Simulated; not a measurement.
# ZrO2 (Pca2_1): the host for defect calculations, part 4 of 4

Aim: the runs on the perfect crystal ZrO2 (Pca2_1) that a defect calculation needs first.

Plane-wave PAW DFT, PBEsol; relaxation of the host's cell and atoms; PAW set soft_1 (the session's first sound run).

So far. Step 3 (Dielectric tensors of the host): The principal values of the electronic dielectric tensor are 5.41, 5.43 and 5.73. The principal values of the static dielectric tensor are 22.67, 27.41 and 29.02.

**7. Defect free supercell relaxed from displaced atoms**

This step: plane-wave PAW DFT, PBEsol; relaxation of the defect-free supercell from random displacements, a test of the host's stability; PAW set soft_1.

pristine.rattled/input.yaml

```yaml
crystal:
  lattice:
    - [10.5137446382, 0.0, 0.0]
    - [5.2568723191, 10.1001495992, 0.0]
    - [0.0, 0.0, 10.1411094273]
  atoms:
    - { symbol: Zr, position: [0.0824308315, 0.8664134851, 0.3736626076] }
    - { symbol: Zr, position: [0.3324308315, 0.3664134851, 0.3736626076] }
    - { symbol: Zr, position: [0.1988443166, 0.1335865149, 0.3736626076] }
    - { symbol: Zr, position: [0.4488443166, 0.6335865149, 0.3736626076] }
    - { symbol: Zr, position: [0.1675691685, 0.6335865149, 0.1236626076] }
    - { symbol: Zr, position: [0.4175691685, 0.1335865149, 0.1236626076] }
    - { symbol: Zr, position: [0.0511556834, 0.3664134851, 0.1236626076] }
    - { symbol: Zr, position: [0.3011556834, 0.8664134851, 0.1236626076] }
    - { symbol: O, position: [0.2504575018, 0.7309417474, 0.2500385948] }
    - { symbol: O, position: [0.5004575018, 0.2309417474, 0.2500385948] }
    - { symbol: O, position: [0.2010587283, 0.9650224252, 0.3042992925] }
    - { symbol: O, position: [0.4510587282, 0.4650224252, 0.3042992925] }
    - { symbol: O, position: [0.1660811534, 0.5349775748, 0.3042992925] }
    - { symbol: O, position: [0.4160811534, 0.0349775748, 0.3042992925] }
    - { symbol: O, position: [0.2313992492, 0.2690582526, 0.2500385948] }
    - { symbol: O, position: [0.4813992492, 0.7690582526, 0.2500385948] }
    - { symbol: O, position: [0.0839188466, 0.9650224252, 0.0542992925] }
    - { symbol: O, position: [0.3339188466, 0.4650224252, 0.0542992925] }
    - { symbol: O, position: [-0.0004575018, 0.7690582526, 3.85948e-05] }
    - { symbol: O, position: [0.2495424982, 0.2690582526, 3.85948e-05] }
    - { symbol: O, position: [0.0489412718, 0.5349775748, 0.0542992925] }
    - { symbol: O, position: [0.2989412718, 0.0349775748, 0.0542992925] }
    - { symbol: O, position: [0.0186007508, 0.2309417474, 3.85948e-05] }
    - { symbol: O, position: [0.2686007508, 0.7309417474, 3.85948e-05] }
    - { symbol: Zr, position: [0.0824308315, 0.8664134851, 0.8736626076] }
    - { symbol: Zr, position: [0.3324308315, 0.3664134851, 0.8736626076] }
    - { symbol: Zr, position: [0.1988443166, 0.1335865149, 0.8736626076] }
    - { symbol: Zr, position: [0.4488443166, 0.6335865149, 0.8736626076] }
    - { symbol: Zr, position: [0.1675691685, 0.6335865149, 0.6236626076] }
    - { symbol: Zr, position: [0.4175691685, 0.1335865149, 0.6236626076] }
[... 60 atom lines left out ...]
    - { symbol: O, position: [0.4995424982, 0.7690582526, 0.5000385948] }
    - { symbol: O, position: [0.7495424982, 0.2690582526, 0.5000385948] }
    - { symbol: O, position: [0.5489412718, 0.5349775748, 0.5542992925] }
    - { symbol: O, position: [0.7989412718, 0.0349775748, 0.5542992925] }
    - { symbol: O, position: [0.5186007508, 0.2309417474, 0.5000385948] }
    - { symbol: O, position: [0.7686007508, 0.7309417474, 0.5000385948] }
basis:
  ecutwfc: 420
  xc_grid: 2
hamiltonian:
  xc: pbesol
  pseudopotentials: { kind: paw, paw: { folder: soft_1 }, xc_functional: pbe }
kpoints:
  mp_grid: { grid: [1, 1, 1], shift: [0.25, 0.25, 0.25] }
scf:
  occupations: { method: fermi_dirac, width: 0.01 }
  max_iter: 80
output:
  forces: true
relax:
  f_tol: 0.01
  max_steps: 120
  random_displacement: { amplitude: 0.08, seed: 215 }
checkpoint:
  write: "../pristine.rattled.run"
  compress: false
  write_wavefunctions: false
  write_every: 100000
```

Launch:

```bash
> dft run input.yaml --threads 8 --pin off --max-ram 22609MiB --backend cpu --events-out ev --progress --plain --runs-dir out
```

Numbers of over 12 decimals in the logs are rounded to 6 here.

The program printed:

```text
[...]
Crystal: 96 atoms, lattice volume = 1076.888 Å³
Basis set: ecut = 420 eV, 21045 PW (Γ), exchange–correlation on 144×160×144 points (8 copies of the dense FFT grid, shifted against one another)
Bands: 480, of which v1, the nominal top of the filled ones, is band 384 counted from 1 (383 counted from 0)
Symmetry: 1 space group operations
k-points: 1
[...]
SCF iter   1: F=—  HF=-168182.287357 eV  |F-HF|=—  |Δ(HF+E_count)|=         —  Δρ=5.39e-2  dr2=2.65e1  ethr=3.10e-3  ⟨swp⟩=4.0  Hψ=1739  notcnv=0  defer=64
[...]
SCF iter   9: F=-168179.686639 eV  HF=-168179.686639 eV  |F-HF|=1.39e-8  |Δ(HF+E_count)|=   9.48e-8  Δρ=1.43e-5  dr2=1.93e-6  ethr=3.26e-10  ⟨swp⟩=2.0  Hψ=1514  notcnv=0
SCF 1 converged in 9 iterations: F = -168179.686639 eV  dr2 = 1.93e-6
[...]
relax step   1: F+E_penalty+E_count = -168179.68663902 eV  Δ(F+E_penalty+E_count) = +0.000e0 eV  max|allowed force component| = 2.482e0 eV/Å  Δτ_max = 0.0000 Å  (9 SCF iters, dr2 threshold 2.50e-6 eV, accepted)
[...]
relax step   2: F+E_penalty+E_count = -168182.73007314 eV  Δ(F+E_penalty+E_count) = -3.043e0 eV  max|allowed force component| = 1.305e0 eV/Å  Δτ_max = 0.1697 Å  (7 SCF iters, dr2 threshold 1.00e-4 eV, accepted)
relax step   3: F+E_penalty+E_count = -168184.03521850 eV  Δ(F+E_penalty+E_count) = -1.305e0 eV  max|allowed force component| = 5.334e-2 eV/Å  Δτ_max = 0.1313 Å  (6 SCF iters, dr2 threshold 1.00e-4 eV, accepted)
relax step   4: F+E_penalty+E_count = -168184.03524370 eV  Δ(F+E_penalty+E_count) = -2.519e-5 eV  max|allowed force component| = 5.376e-2 eV/Å  Δτ_max = 0.0000 Å  (5 SCF iters, accepted)
relax step   5: F+E_penalty+E_count = -168184.03992263 eV  Δ(F+E_penalty+E_count) = -4.679e-3 eV  max|allowed force component| = 5.080e-3 eV/Å  Δτ_max = 0.0114 Å  (7 SCF iters, dr2 threshold 1.81e-7 eV, accepted)
[...]
SCF iter   3: F=-168184.039923 eV  HF=-168184.039923 eV  |F-HF|=1.05e-9  |Δ(HF+E_count)|=   2.04e-9  Δρ=4.69e-7  dr2=2.24e-9  ethr=1.00e-12  ⟨swp⟩=1.0  Hψ=1061  notcnv=0
SCF 6 converged in 3 iterations: F = -168184.039923 eV  dr2 = 2.24e-9
relax step   6: F+E_penalty+E_count = -168184.03992263 eV  Δ(F+E_penalty+E_count) = -2.066e-9 eV  max|allowed force component| = 5.081e-3 eV/Å  Δτ_max = 0.0000 Å  (3 SCF iters, accepted)
SCF converged after 3 iterations
Free energy (F): -168184.039923 eV
[...]
Internal energy: -168184.039923 eV  (E = F + TS)
E sigma→0 (E₀):  -168184.039923 eV
Fermi energy:    13.033868 eV
[...]
--- Forces (eV/Å), atoms counted from 1 ---
  atom   1  Zr     0.00149983     0.00023333     0.00102672
  atom   2  Zr     0.00127616     0.00311677     0.00056999
  atom   3  Zr    -0.00009386     0.00070823     0.00102551
  atom   4  Zr    -0.00052213    -0.00328520    -0.00210649
  atom   5  Zr     0.00093538    -0.00133017    -0.00112276
  atom   6  Zr     0.00136145    -0.00031190     0.00245676
  atom   7  Zr     0.00254791     0.00182948    -0.00141935
  atom   8  Zr    -0.00351960     0.00381882    -0.00044151
  atom   9  O     -0.00131992     0.00080432     0.00095194
  atom  10  O     -0.00118175    -0.00041520    -0.00133484
  atom  11  O     -0.00205359     0.00017081    -0.00053318
  atom  12  O     -0.00123093     0.00134613     0.00068179
  atom  13  O     -0.00086971     0.00065989    -0.00018314
  atom  14  O     -0.00153224     0.00315270    -0.00214625
  atom  15  O     -0.00037805    -0.00408390     0.00107674
  atom  16  O      0.00030392    -0.00156097     0.00105265
  atom  17  O      0.00232609    -0.00158802     0.00276176
  atom  18  O     -0.00074709    -0.00033975     0.00054212
  atom  19  O      0.00130588     0.00082275    -0.00091290
  atom  20  O      0.00039177     0.00080244    -0.00214954
  atom  21  O      0.00086091    -0.00181506     0.00160098
  atom  22  O      0.00158327    -0.00197528    -0.00042021
  atom  23  O     -0.00017687     0.00016298     0.00000759
  atom  24  O     -0.00086445    -0.00128137    -0.00058590
  atom  25  Zr     0.00079363     0.00180711     0.00211964
  atom  26  Zr     0.00338214     0.00161487    -0.00189896
  atom  27  Zr    -0.00117421    -0.00036959     0.00123122
  atom  28  Zr    -0.00061452    -0.00056647    -0.00082529
  atom  29  Zr    -0.00121120     0.00035662     0.00338747
  atom  30  Zr     0.00182116     0.00069197    -0.00090691
  atom  31  Zr     0.00508066    -0.00271078    -0.00257207
  atom  32  Zr     0.00300587     0.00100064     0.00029856
  atom  33  O      0.00109186    -0.00082850     0.00070983
  atom  34  O     -0.00082293    -0.00111054    -0.00070661
  atom  35  O     -0.00158225    -0.00087935    -0.00091970
  atom  36  O     -0.00079434     0.00102557     0.00046767
  atom  37  O     -0.00043294     0.00227194    -0.00028936
  atom  38  O     -0.00093977     0.00267565     0.00043427
  atom  39  O     -0.00003852    -0.00162430    -0.00114034
  atom  40  O      0.00106234    -0.00334839     0.00121664
[...]
atom  85  O     -0.00059213     0.00237263    -0.00157825
  atom  86  O      0.00068709    -0.00149544    -0.00043800
  atom  87  O      0.00052889    -0.00090700    -0.00209521
  atom  88  O      0.00101362     0.00030476     0.00020073
  atom  89  O     -0.00155162    -0.00185119    -0.00006199
  atom  90  O     -0.00189567     0.00150929     0.00020676
  atom  91  O      0.00025635     0.00131462     0.00184920
  atom  92  O     -0.00180244     0.00153915    -0.00083658
  atom  93  O      0.00074937     0.00027949    -0.00037407
  atom  94  O     -0.00027185    -0.00363295     0.00109153
  atom  95  O     -0.00058848     0.00056069    -0.00053077
  atom  96  O     -0.00236730     0.00039326    -0.00128995
  max |Σ_I F_I| component: 1.82e-5 eV/Å
--- Relaxed structure (6 steps of the walk, 6 accepted, 0 SCFs on fresh bases) ---
  F+E_penalty+E_count = -168184.03992263 eV   max|allowed force component| = 5.081e-3 eV/Å
  atoms:
    - { symbol: Zr, position: [0.082393, 0.866271, 0.373774] }
    - { symbol: Zr, position: [0.332387, 0.366242, 0.373796] }
    - { symbol: Zr, position: [0.198946, 0.133380, 0.373816] }
    - { symbol: Zr, position: [0.448938, 0.633403, 0.373814] }
    - { symbol: Zr, position: [0.167715, 0.633463, 0.123813] }
    - { symbol: Zr, position: [0.417714, 0.133474, 0.123799] }
    - { symbol: Zr, position: [0.051142, 0.366330, 0.123807] }
    - { symbol: Zr, position: [0.301203, 0.866318, 0.123784] }
    - { symbol: O, position: [0.250330, 0.730908, 0.250198] }
    - { symbol: O, position: [0.500311, 0.230906, 0.250236] }
    - { symbol: O, position: [0.200935, 0.965008, 0.304225] }
    - { symbol: O, position: [0.450912, 0.465015, 0.304249] }
    - { symbol: O, position: [0.166092, 0.534735, 0.304148] }
    - { symbol: O, position: [0.416112, 0.034729, 0.304149] }
    - { symbol: O, position: [0.231320, 0.268876, 0.250229] }
    - { symbol: O, position: [0.481351, 0.768854, 0.250189] }
    - { symbol: O, position: [0.083893, 0.964976, 0.054097] }
    - { symbol: O, position: [0.333886, 0.464983, 0.054177] }
    - { symbol: O, position: [-0.000291, 0.768816, 0.000217] }
    - { symbol: O, position: [0.249708, 0.268818, 0.000250] }
    - { symbol: O, position: [0.049031, 0.534746, 0.054248] }
    - { symbol: O, position: [0.299016, 0.034766, 0.054281] }
    - { symbol: O, position: [0.018686, 0.230885, 0.000191] }
    - { symbol: O, position: [0.268680, 0.730902, 0.000178] }
    - { symbol: Zr, position: [0.082356, 0.866268, 0.873762] }
    - { symbol: Zr, position: [0.332345, 0.366270, 0.873829] }
    - { symbol: Zr, position: [0.198910, 0.133383, 0.873817] }
    - { symbol: Zr, position: [0.448911, 0.633386, 0.873798] }
    - { symbol: Zr, position: [0.167735, 0.633440, 0.623779] }
    - { symbol: Zr, position: [0.417723, 0.133451, 0.623828] }
    - { symbol: Zr, position: [0.051121, 0.366376, 0.623848] }
    - { symbol: Zr, position: [0.301149, 0.866344, 0.623789] }
    - { symbol: O, position: [0.250253, 0.730935, 0.750194] }
    - { symbol: O, position: [0.500254, 0.230942, 0.750241] }
    - { symbol: O, position: [0.200859, 0.965045, 0.804202] }
    - { symbol: O, position: [0.450830, 0.465054, 0.804201] }
    - { symbol: O, position: [0.166060, 0.534701, 0.804122] }
    - { symbol: O, position: [0.416066, 0.034700, 0.804126] }
    - { symbol: O, position: [0.231305, 0.268841, 0.750254] }
    - { symbol: O, position: [0.481299, 0.768860, 0.750190] }
    - { symbol: O, position: [0.083905, 0.965012, 0.554129] }
    - { symbol: O, position: [0.333891, 0.464989, 0.554118] }
    - { symbol: O, position: [-0.000247, 0.768809, 0.500204] }
    - { symbol: O, position: [0.249747, 0.268820, 0.500256] }
    - { symbol: O, position: [0.049065, 0.534730, 0.554250] }
    - { symbol: O, position: [0.299113, 0.034701, 0.554226] }
    - { symbol: O, position: [0.018734, 0.230901, 0.500206] }
    - { symbol: O, position: [0.268726, 0.730872, 0.500194] }
    - { symbol: Zr, position: [0.582397, 0.866284, 0.373789] }
    - { symbol: Zr, position: [0.832391, 0.366263, 0.373764] }
    - { symbol: Zr, position: [0.698940, 0.133384, 0.373823] }
    - { symbol: Zr, position: [0.948946, 0.633374, 0.373817] }
    - { symbol: Zr, position: [0.667710, 0.633473, 0.123796] }
    - { symbol: Zr, position: [0.917746, 0.133422, 0.123782] }
    - { symbol: Zr, position: [0.551162, 0.366355, 0.123855] }
    - { symbol: Zr, position: [0.801177, 0.866326, 0.123817] }
    - { symbol: O, position: [0.750327, 0.730919, 0.250238] }
    - { symbol: O, position: [1.000316, 0.230897, 0.250201] }
    - { symbol: O, position: [0.700934, 0.965038, 0.304186] }
    - { symbol: O, position: [0.950894, 0.465027, 0.304198] }
    - { symbol: O, position: [0.666094, 0.534732, 0.304116] }
    - { symbol: O, position: [0.916122, 0.034710, 0.304099] }
    - { symbol: O, position: [0.731337, 0.268841, 0.250238] }
    - { symbol: O, position: [0.981341, 0.768838, 0.250204] }
[...]
- { symbol: Zr, position: [0.582364, 0.866268, 0.873798] }
    - { symbol: Zr, position: [0.832343, 0.366251, 0.873806] }
    - { symbol: Zr, position: [0.698919, 0.133374, 0.873818] }
    - { symbol: Zr, position: [0.948925, 0.633382, 0.873842] }
    - { symbol: Zr, position: [0.667731, 0.633462, 0.623785] }
    - { symbol: Zr, position: [0.917717, 0.133473, 0.623788] }
    - { symbol: Zr, position: [0.551130, 0.366364, 0.623816] }
    - { symbol: Zr, position: [0.801160, 0.866343, 0.623814] }
[...]
- { symbol: O, position: [0.666057, 0.534721, 0.804144] }
    - { symbol: O, position: [0.916045, 0.034737, 0.804109] }
    - { symbol: O, position: [0.731294, 0.268850, 0.750239] }
    - { symbol: O, position: [0.981314, 0.768820, 0.750213] }
    - { symbol: O, position: [0.583924, 0.965005, 0.554115] }
    - { symbol: O, position: [0.833911, 0.464976, 0.554141] }
    - { symbol: O, position: [0.499760, 0.768799, 0.500177] }
    - { symbol: O, position: [0.749762, 0.268822, 0.500228] }
    - { symbol: O, position: [0.549061, 0.534740, 0.554255] }
    - { symbol: O, position: [0.799074, 0.034748, 0.554222] }
    - { symbol: O, position: [0.518717, 0.230888, 0.500216] }
    - { symbol: O, position: [0.768731, 0.730885, 0.500224] }
```

Wall time 87 s (8 threads of Arm Neoverse V2, shared host); peak memory 2.7 GiB.

The steps of the relaxation:

| step | energy less that of the first step (eV) | largest force component (eV/Å) |
| --- | --- | --- |
| 1 | 0.0000 | 2.4816 |
| 2 | -3.0434 | 1.3054 |
| 3 | -4.3486 | 0.0533 |
| 4 | -4.3486 | 0.0538 |
| 5 | -4.3533 | 0.0051 |
| 6 | -4.3533 | 0.0051 |

The relaxation ends 45 meV an atom lower than the displaced start, with a largest force component of 0.0051 eV/Å.

**8. Summary of results**

```yaml
primitive_cell_vectors_lengths: 5.257, 5.050, 5.071 Å
electronic_dielectric_constant: principal values (5.41, 5.43, 5.73)
static_dielectric_constant: principal values (22.67, 27.41, 29.02)
gap_on_the_k_mesh_of_the_response_run_pbesol: 3.87 eV
supercell_relaxed_in_its_symmetry_less_the_displaced_and_relaxed_one: 0.000 eV
energy_an_atom_at_one_point_at_less_that_on_the_dense_mesh: 0.000 eV
```

What this shows: Step 7: The energy fell by 4.353 eV from the randomly displaced start; the atoms end within 0.005 Å of the sites as typed. The displaced cell ends within 0.01 eV of the symmetric one relaxed in its symmetry, so no lower structure shows in this supercell. The k-mesh can miss the band edges, so this gap is an upper bound at this level. All at zero temperature.

[Logs are printed without paths, hosts, clocks, repeated set-up lines and the standing remarks that a program may print on its own settings, such as how far it seeks lower states.]

[Hosts, paths, dates, database ids (printed as entryN), source tags and the programs' standing remarks are cut or masked in the printed files.]

[Runs of the host that timed out are not shown.]

[For some hosts the program warned that the k-mesh of the response run may be too coarse for force constants and the static dielectric constant; such warnings are not always shown.]
